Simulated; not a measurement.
# Charge state −1 of O_F in LaOF (P4/nmm)

How does the lattice of LaOF (P4/nmm) respond to O_F at charge −1, and which states lie at the filling edge? The model is a cell of 72 host atoms with 1 F taken out and 1 O put in.

Program: an electronic-structure code. Level of theory: plane-wave PAW DFT, PBEsol; relaxation and single points of a defect supercell at fixed charge in a uniform background. Results are calculated unless marked as measured.

This is a report of a sequence of runs, with most program output left out.

## 1. Starting point

The cell holds 72 atoms: 24 La, 25 O and 23 F. Its edges and angles: a = 9.034 Å, b = 11.427 Å, c = 11.556 Å, α = 90.0°, β = 90.0°, γ = 108.4°. It derives from LaOF (space group P4/nmm). Nearest the centre at fractional (0.667, 0.667, 0.500): O72 at 0.00 Å, La39 at 2.60 Å, La60 at 2.60 Å, La59 at 2.60 Å, La38 at 2.60 Å, F67 at 2.86 Å, F33 at 2.86 Å, F69 at 2.86 Å. The cell carries charge −1.

The host's dielectric constants go in as inputs: (3.78, 3.78, 3.33) for the electrons alone, (17.99, 17.99, 12.96) with the ions, computed on the host (DFPT, PBEsol, on the r2SCAN cell), and a cell off the functional's own equilibrium shifts the ionic part.

The cell's shortest repeat is 9.0 Å.

## 2. Relaxation, PBEsol

Random displacements of about 0.05 Å break the site symmetry at the start, so that the relaxation can reach a distorted minimum if there is one. Forces are taken at one point at (¼, ¼, ¼). The cell holds 1 electron more than the neutral one, with a uniform background that keeps it neutral on the whole.

Input file qm1.relax/input.yaml:

```yaml
crystal:
  lattice:
    - [8.08045284, 4.04022642, 0.0]
    - [-8.08045284, 8.08045284, 0.0]
    - [0.0, 0.0, 11.55571161]
  atoms:
    - { symbol: La, position: [0.16666667, 0.41666667, 0.35805185] }
    - { symbol: La, position: [0.5, 0.25, 0.35805185] }
    - { symbol: La, position: [0.83333333, 0.08333333, 0.35805185] }
    - { symbol: La, position: [0.16666667, 0.16666667, 0.14194815] }
    - { symbol: La, position: [0.5, 0.0, 0.14194815] }
    - { symbol: La, position: [0.83333333, 0.33333333, 0.14194815] }
    - { symbol: O, position: [0.0, 0.0, 0.25] }
    - { symbol: O, position: [0.33333333, 0.33333333, 0.25] }
    - { symbol: O, position: [0.66666667, 0.16666667, 0.25] }
    - { symbol: O, position: [0.0, 0.25, 0.25] }
    - { symbol: O, position: [0.33333333, 0.08333333, 0.25] }
    - { symbol: O, position: [0.66666667, 0.41666667, 0.25] }
    - { symbol: F, position: [0.0, 0.25, 0.0] }
    - { symbol: F, position: [0.33333333, 0.08333333, 0.0] }
    - { symbol: F, position: [0.66666667, 0.41666667, 0.0] }
    - { symbol: F, position: [0.0, 0.0, 0.0] }
    - { symbol: F, position: [0.33333333, 0.33333333, 0.0] }
    - { symbol: F, position: [0.66666667, 0.16666667, 0.0] }
    - { symbol: La, position: [0.16666667, 0.41666667, 0.85805185] }
    - { symbol: La, position: [0.5, 0.25, 0.85805185] }
    - { symbol: La, position: [0.83333333, 0.08333333, 0.85805185] }
    - { symbol: La, position: [0.16666667, 0.16666667, 0.64194815] }
    - { symbol: La, position: [0.5, 0.0, 0.64194815] }
    - { symbol: La, position: [0.83333333, 0.33333333, 0.64194815] }
    - { symbol: O, position: [0.0, 0.0, 0.75] }
    - { symbol: O, position: [0.33333333, 0.33333333, 0.75] }
    - { symbol: O, position: [0.66666667, 0.16666667, 0.75] }
    - { symbol: O, position: [0.0, 0.25, 0.75] }
    - { symbol: O, position: [0.33333333, 0.08333333, 0.75] }
    - { symbol: O, position: [0.66666667, 0.41666667, 0.75] }
    - { symbol: F, position: [0.0, 0.25, 0.5] }
    - { symbol: F, position: [0.33333333, 0.08333333, 0.5] }
    - { symbol: F, position: [0.66666667, 0.41666667, 0.5] }
    - { symbol: F, position: [0.0, 0.0, 0.5] }
    - { symbol: F, position: [0.33333333, 0.33333333, 0.5] }
    - { symbol: F, position: [0.66666667, 0.16666667, 0.5] }
    - { symbol: La, position: [0.16666667, 0.91666667, 0.35805185] }
    - { symbol: La, position: [0.5, 0.75, 0.35805185] }
    - { symbol: La, position: [0.83333333, 0.58333333, 0.35805185] }
    - { symbol: La, position: [0.16666667, 0.66666667, 0.14194815] }
    - { symbol: La, position: [0.5, 0.5, 0.14194815] }
    - { symbol: La, position: [0.83333333, 0.83333333, 0.14194815] }
    - { symbol: O, position: [0.0, 0.5, 0.25] }
    - { symbol: O, position: [0.33333333, 0.83333333, 0.25] }
    - { symbol: O, position: [0.66666667, 0.66666667, 0.25] }
    - { symbol: O, position: [0.0, 0.75, 0.25] }
    - { symbol: O, position: [0.33333333, 0.58333333, 0.25] }
    - { symbol: O, position: [0.66666667, 0.91666667, 0.25] }
    - { symbol: F, position: [0.0, 0.75, 0.0] }
    - { symbol: F, position: [0.33333333, 0.58333333, 0.0] }
    - { symbol: F, position: [0.66666667, 0.91666667, 0.0] }
    - { symbol: F, position: [0.0, 0.5, 0.0] }
    - { symbol: F, position: [0.33333333, 0.83333333, 0.0] }
    - { symbol: F, position: [0.66666667, 0.66666667, 0.0] }
    - { symbol: La, position: [0.16666667, 0.91666667, 0.85805185] }
    - { symbol: La, position: [0.5, 0.75, 0.85805185] }
    - { symbol: La, position: [0.83333333, 0.58333333, 0.85805185] }
    - { symbol: La, position: [0.16666667, 0.66666667, 0.64194815] }
    - { symbol: La, position: [0.5, 0.5, 0.64194815] }
    - { symbol: La, position: [0.83333333, 0.83333333, 0.64194815] }
    - { symbol: O, position: [0.0, 0.5, 0.75] }
    - { symbol: O, position: [0.33333333, 0.83333333, 0.75] }
    - { symbol: O, position: [0.66666667, 0.66666667, 0.75] }
    - { symbol: O, position: [0.0, 0.75, 0.75] }
    - { symbol: O, position: [0.33333333, 0.58333333, 0.75] }
    - { symbol: O, position: [0.66666667, 0.91666667, 0.75] }
    - { symbol: F, position: [0.0, 0.75, 0.5] }
    - { symbol: F, position: [0.33333333, 0.58333333, 0.5] }
    - { symbol: F, position: [0.66666667, 0.91666667, 0.5] }
    - { symbol: F, position: [0.0, 0.5, 0.5] }
    - { symbol: F, position: [0.33333333, 0.83333333, 0.5] }
    - { symbol: O, position: [0.66666667, 0.66666667, 0.5] }
  host:
    repeats: [1, 2, 2]
    atoms:
      - { symbol: La, position: [0.16666667, 0.83333333, 0.71610369] }
      - { symbol: La, position: [0.5, 0.5, 0.71610369] }
      # ... 16 more atoms of the perfect host
total_charge: -1
basis:
  ecutwfc: 420
  xc_grid: 2
hamiltonian:
  xc: pbesol
kpoints:
  mp_grid: { grid: [1, 1, 1], shift: [0.25, 0.25, 0.25] }
scf:
  occupations: { method: fixed }
  max_iter: 60
output:
  forces: true
  charged_corrections:
    epsilon: [3.78, 3.78, 3.33]
    static_epsilon: [17.99, 17.99, 12.96]
    defect_position: [0.666667, 0.666667, 0.5]
relax:
  f_tol: 0.02
  max_steps: 80
  random_displacement: { amplitude: 0.05, seed: 6377 }
checkpoint:
  write: "../qm1.relax.run"
  compress: false
  write_wavefunctions: true
  write_every: 100000
```

Started as:

```console
$ dft run input.yaml --threads 4 --pin off --max-ram 7536MiB --backend cpu --events-out ev --progress --plain --runs-dir out
```

Elapsed: 1.8 min, on 4 threads of Arm Neoverse V2, shared host; peak memory 2.4 GiB.

Relaxation path:

```
step  energy less that of the first step (eV)  largest force component (eV/Å)
   1                                   0.0000                          2.7433
   2                                  -1.4476                          0.9590
   3                                  -1.8792                          0.1092
   4                                  -1.8847                          0.0176
   5                                  -1.8847                          0.0176
```

The atoms that moved most (Å, from the sites as typed, ahead of the random displacement, the mean shift of all atoms taken out):

```
atom      dx      dy      dz  length
La38   0.102   0.002   0.088   0.134
La39  -0.101  -0.001   0.088   0.134
La60   0.000  -0.101  -0.082   0.130
La59   0.001   0.101  -0.082   0.130
 F67   0.059   0.061   0.003   0.085
 F68  -0.057  -0.060   0.003   0.083
 F69  -0.048   0.062  -0.001   0.079
 F33   0.046  -0.063   0.001   0.079
```

The largest force component ends at 0.0176 eV/Å, within the tolerance of 0.02 eV/Å. The energy fell by 1.88 eV, counted from the randomly displaced start.

Neighbours of O72 at the end:

```
atom  distance (Å)
La60         2.469
La38         2.470
La39         2.471
La59         2.471
 F69         2.934
 F33         2.936
 O63         2.937
 O45         2.939
 F68         2.940
 F67         2.941
```

## 3. Levels and charges at this geometry

The relaxed structure is kept and the sampling changed to a 2×2×2 shifted mesh. This run also reports how far each state near the gap is spread.

The sampling is now a 2×2×2 shifted mesh.

Input file qm1.point/input.yaml:

```yaml
crystal:
  checkpoint: "../qm1.relax.run"
  host: checkpoint
total_charge: -1
basis:
  ecutwfc: 420
  xc_grid: 2
hamiltonian:
  xc: pbesol
kpoints:
  mp_grid: { grid: [2, 2, 2], shift: [0.5, 0.5, 0.5] }
scf:
  occupations: { method: fermi_dirac, width: 0.01 }
  max_iter: 60
output:
  forces: true
  eigenvalues: true
  charged_corrections:
    epsilon: [3.78, 3.78, 3.33]
    static_epsilon: [17.99, 17.99, 12.96]
    defect_position: [0.666667, 0.666667, 0.5]
  eigenstates: { localisation: true }
  populations: true
  band_densities: [{ bands: [v1, v1] }, { bands: [c1, c1] }]
  write_density: true
  write_potential: true
  volumetric_format: npy
  elf: true
checkpoint:
  read: "../qm1.relax.run"
  write: "../qm1.point.run"
  compress: false
  write_wavefunctions: false
  write_every: 100000
```

The job ended after 2.5 min (4 threads; peak memory 5.9 GiB; 9.9 min of CPU time).

Under PBEsol at a 2×2×2 shifted mesh the largest force component on this structure is 0.02 eV/Å.

From eigenstates.tsv, first k-point; energies on the run's zero. The participation number counts the atoms that a state is spread over, of 72; bands count from 0.

```
spin  band  energy (eV)  occupation  participation  largest share on  share
both   282        8.090        2.00           24.2               O25   0.08
both   283        8.115        2.00           30.4               O72   0.06
both   284        8.132        2.00           21.1               O72   0.11
both   285        8.170        2.00            6.1               O72   0.38
both   286        8.249        2.00           13.2               O72   0.23
both   287        8.283        2.00           11.8               O72   0.25
both   288       12.916        0.00           51.5              La20   0.03
both   289       12.917        0.00           51.0               La4   0.04
both   290       13.005        0.00           50.9              La58   0.03
both   291       13.024        0.00           53.4              La21   0.04
both   292       13.027        0.00           53.6               La4   0.04
```

Under PBEsol at the first k-point of a 2×2×2 shifted mesh, the highest filled state is spread over 12 of 72 atoms, and the lowest empty one, 4.63 eV above it, is spread over 52 of 72 atoms.

Valence electrons by atom (Löwdin), nearest atoms first, with the excess over far atoms of the same element, which can also hold differences between inequivalent host sites (the log counts sites from 0):

```
atom  distance from the centre (Å)  electrons  excess
 O72                          0.00      6.595   0.089
La39                          2.47     10.059   0.008
La60                          2.47     10.059   0.008
La38                          2.47     10.059   0.008
La59                          2.47     10.059   0.008
 F69                          2.93      7.409  -0.018
 F33                          2.94      7.409  -0.018
 O45                          2.94      6.482  -0.024
```

Smooth density of the highest filled band in the ac plane at fractional y = 0.667, through the centre, with atoms of La and O and F within 0.45 Å of it.

Ten steps, logarithmic in the rise over the least value, from '_' (0.00 Å⁻³) to '@' (0.30 Å⁻³), each cell a mean:
```
__________________________________________________
__________________________________________________
__________________________________________________
__________________________________________________
____________________________..------::..__________
____________________________::++****++::__________
____________________________::==++++==..__________
________________________________....______________
____....__....____________________________________
____________________________............__________
__________________________..--++++++==--..________
________________________..::++%%@@@@##==::________
__________________________::==##%%%%**==::________
__________________________..::--------..__________
______________________......____________....______
________________________..______________....______
__________________....______..::....::..______....
________________..::::..__..--++****++::____..::::
__________________....______::++++++++::______....
________..__________________............__________
____..........____________________________________
____..______..____________________________________
__________________________________________________
__________________________________________________
```
Columns run along a (9.0 Å), rows up along c (11.6 Å). Atoms in or near the plane, at fractional coordinates: La at (0.17, 0.15), O at (0.67, 0.25), F at (0.67, 0.00), La at (0.17, 0.64), O at (0.67, 0.75), O at (0.67, 0.50).

Smooth density of the lowest empty band in the ac plane at fractional y = 0.667, through the centre, with atoms of La and O and F within 0.45 Å of it.

Ten steps, logarithmic in the rise over the least value, from '0' (0.00 × 1e-2 Å⁻³) to '9' (3.24 × 1e-2 Å⁻³), each cell a mean:
```
0011111011100002332000011
2222222222222210000123222
2333333222234320001244322
2233332222344432002345432
1123332123443333333333333
1123431012101124664111012
1025641111123212442133211
3357974333345432002445433
5679997654455543003455544
5677877654445442002455444
3322422332333312332133332
0001100000111126775211100
0011111011000135665310001
2222222222112332223332122
2222222222235431001345322
2223332211245531002455421
1123332112233332222333221
1024431011100013553100011
1125751110012112442112100
2258974222233321011233321
3469986433334432002344333
3566766433333331001333333
2222322221122210000122211
0001110000001003542000000
```
Columns run along a (9.0 Å), rows up along c (11.6 Å). Atoms in or near the plane, at fractional coordinates: La at (0.17, 0.15), O at (0.67, 0.25), F at (0.67, 0.00), La at (0.17, 0.64), O at (0.67, 0.75), O at (0.67, 0.50).

Electrostatic potential energy in the ac plane at fractional y = 0.667, through the centre, with atoms of La and O and F within 0.45 Å of it. With pseudopotentials it is smooth inside the atoms' cores, unlike the true potential.

Ten even steps from '_' (-32 eV) to '@' (13 eV), each cell a mean:
```
@@@@@@@@@@@@@@@@@@@@@@@@@@@@@@++....**@@@@@@@@@@@@
@@@@@@@@@@@@@@@@@@@@%%####%%@@@@%%%%@@@@%%####%%@@
@@@@@@@@@@@@@@@@@@%%**====**%%@@@@@@@@%%**====**%%
@@@@@@@@@@@@@@@@@@%%++--==**%%@@@@@@@@%%++====**%%
@@@@@@@@@@@@@@@@@@%%##****##%%##++++%%%%##****##%%
@@@@@@%%%%%%@@@@@@@@@@%%%%@@@@--____==@@@@%%@@@@@@
@@%%**==--==##%%@@@@@@@@@@@@@@**..::**@@@@@@@@@@@@
@@**::__..__::##@@@@@@@@@@@@@@@@@@@@@@@@@@@@@@@@@@
%%++__..++....**%%@@@@@@@@@@@@@@@@@@@@@@@@@@@@@@@@
@@##--______--##@@@@@@@@@@@@@@@@@@@@@@@@@@@@@@@@@@
@@%%##++==++##@@@@@@@@@@@@@@@@%%++**@@@@@@@@@@@@@@
@@@@@@%%%%%%@@@@@@@@@@@@@@@@@@==____==@@@@@@@@@@@@
@@@@@@@@@@@@@@@@@@@@@@@@@@@@@@++....**@@@@@@@@@@@@
@@@@@@@@@@@@@@@@@@%%%%##**##%%@@%%%%@@%%##**##%%@@
@@@@@@@@@@@@@@@@@@%%**----++##@@@@@@@@##==--==**%%
@@@@@@@@@@@@@@@@@@%%**----++##@@@@@@@@##==--==**%%
@@@@@@@@@@@@@@@@@@@@%%****##%%%%****%%%%##**##%%@@
@@@@@@%%%%%%@@@@@@@@@@@@@@@@@@==____==@@@@@@@@@@@@
@@%%**--::==**%%@@@@@@@@@@@@@@++__..++@@@@@@@@@@@@
@@**..__..__::##@@@@@@@@@@@@@@@@%%%%@@@@@@@@@@@@@@
%%++__..++....**%%@@@@@@@@@@@@@@@@@@@@@@@@@@@@@@@@
@@##--______==##@@@@@@@@@@@@@@@@@@@@@@@@@@@@@@@@@@
@@%%##**++**%%@@@@@@@@@@@@@@@@%%++**%%@@@@@@@@@@@@
@@@@@@@@%%@@@@@@@@@@@@@@@@@@@@--____==@@@@@@@@@@@@
```
Columns run along a (9.0 Å; values clipped at the 3rd and 97th percentile), rows up along c (11.6 Å). Atoms in or near the plane, at fractional coordinates: La at (0.17, 0.15), O at (0.67, 0.25), F at (0.67, 0.00), La at (0.17, 0.64), O at (0.67, 0.75), O at (0.67, 0.50).

## 4. One more run at this charge

The first relaxation is repeated from another random start, with a change in its input.

Input file qm1.try0/input.yaml:

```yaml
crystal:
  lattice:
    - [8.08045284, 4.04022642, 0.0]
    - [-8.08045284, 8.08045284, 0.0]
    - [0.0, 0.0, 11.55571161]
  atoms:
    - { symbol: La, position: [0.16666667, 0.41666667, 0.35805185] }
    - { symbol: La, position: [0.5, 0.25, 0.35805185] }
[... 30 atom lines left out ...]
    - { symbol: F, position: [0.66666667, 0.41666667, 0.5] }
[... 4 atom lines left out ...]
    - { symbol: La, position: [0.5, 0.75, 0.35805185] }
    - { symbol: La, position: [0.83333333, 0.58333333, 0.35805185] }
[... 5 atom lines left out ...]
    - { symbol: O, position: [0.66666667, 0.66666667, 0.25] }
[... 13 atom lines left out ...]
    - { symbol: La, position: [0.5, 0.5, 0.64194815] }
    - { symbol: La, position: [0.83333333, 0.83333333, 0.64194815] }
[... 2 atom lines left out ...]
    - { symbol: O, position: [0.66666667, 0.66666667, 0.75] }
[... 3 atom lines left out ...]
    - { symbol: F, position: [0.0, 0.75, 0.5] }
    - { symbol: F, position: [0.33333333, 0.58333333, 0.5] }
    - { symbol: F, position: [0.66666667, 0.91666667, 0.5] }
    - { symbol: F, position: [0.0, 0.5, 0.5] }
[... 1 atom line left out ...]
    - { symbol: O, position: [0.66666667, 0.66666667, 0.5] }
  host:
    repeats: [1, 2, 2]
    atoms:
      - { symbol: La, position: [0.16666667, 0.83333333, 0.71610369] }
      - { symbol: La, position: [0.5, 0.5, 0.71610369] }
      # ... 16 more atoms of the perfect host
total_charge: -1
basis:
  ecutwfc: 420
  xc_grid: 2
hamiltonian:
  xc: pbesol
kpoints:
  mp_grid: { grid: [1, 1, 1], shift: [0.25, 0.25, 0.25] }
scf:
  occupations: { method: cold, width: 0.05 }
  max_iter: 60
output:
  forces: true
  charged_corrections:
    epsilon: [3.78, 3.78, 3.33]
    static_epsilon: [17.99, 17.99, 12.96]
    defect_position: [0.666667, 0.666667, 0.5]
relax:
  f_tol: 0.02
  max_steps: 40
  random_displacement: { amplitude: 0.05, seed: 6477 }
```

Wall time 1.7 min (4 threads); peak memory 2.4 GiB; 6.4 min of CPU time.

What was changed: wide smearing. The energy moves by 0.1 meV alone, so this change doesn't matter here.

From the caveats of place-levels on the PBEsol run of this state at a 2×2×2 shifted mesh, each cut to its opening words:

- charge −1: it parts from the run at its places by a charge that spreads by about 4.1 Å along one vector (2 Å or more is wide), by its potential at epsilon [3.78, 3.78, [...]
- charge −1: its displacements don't fall off away from the defect: farther atoms stand 0.026 Å off the host's places

## 5. What came out

| Quantity | Value |
| --- | --- |
| charge | −1 |
| total moment | none, the run has no spin polarisation |
| energy gained in the first finished relaxation of this state as set up | 1.88 eV, from the randomly displaced start |
| largest displacement from the ideal sites | 0.13 Å |
| neighbours of O72 | La 2.47, La 2.47, La 2.47, La 2.47, F 2.93, F 2.94, O 2.94, O 2.94, F 2.94, F 2.94 Å |
| move of O72 off its site | 0.00 Å |
| highest filled state at the first k-point | spread over 12 of 72 atoms |
| lowest empty state at the first k-point | 4.63 eV above it, spread over 52 of 72 atoms |

At charge −1 the cell relaxes by 1.88 eV from its start (a figure that depends in part on that start) in its first finished relaxation; after the last one (PBEsol) atoms stand up to 0.13 Å from the ideal sites; at the first k-point the highest filled state is spread over 12 of 72 atoms and the lowest empty one lies 4.63 eV above it. place-levels (PBEsol) holds charge −1 at 0 μB, and puts (0/−1) at 0.11 eV above the valence top, with a gap of 4.61 eV. The energy fell by 1.885 eV from the randomly displaced start; against the sites as typed, La38 ends farthest off, by 0.13 Å, once the mean shift is taken out. Against a neutral run at the same places, place-levels reads the difference in charge as wide (4.09 Å where it is widest against the cell, wide from 2.00 Å); the carrier so read can be that of either run. What this leaves open: PBEsol makes the gap too small and tends to spread out bound carriers; spin–orbit coupling, which can matter with heavy atoms, is left out.

[Logs are printed without paths, hosts, clocks, repeated set-up lines and the standing remarks that a program may print on its own settings, such as how far it seeks lower states.]

[Hosts, paths, dates, database ids (printed as entryN), source tags and the programs' standing remarks are cut or masked in the printed files.]

[A defect's name tells the site on which it was built; relaxed atoms can leave that site.]

[For some hosts the program warned that the k-mesh of the response run may be too coarse for force constants and the static dielectric constant; such warnings are not shown here.]
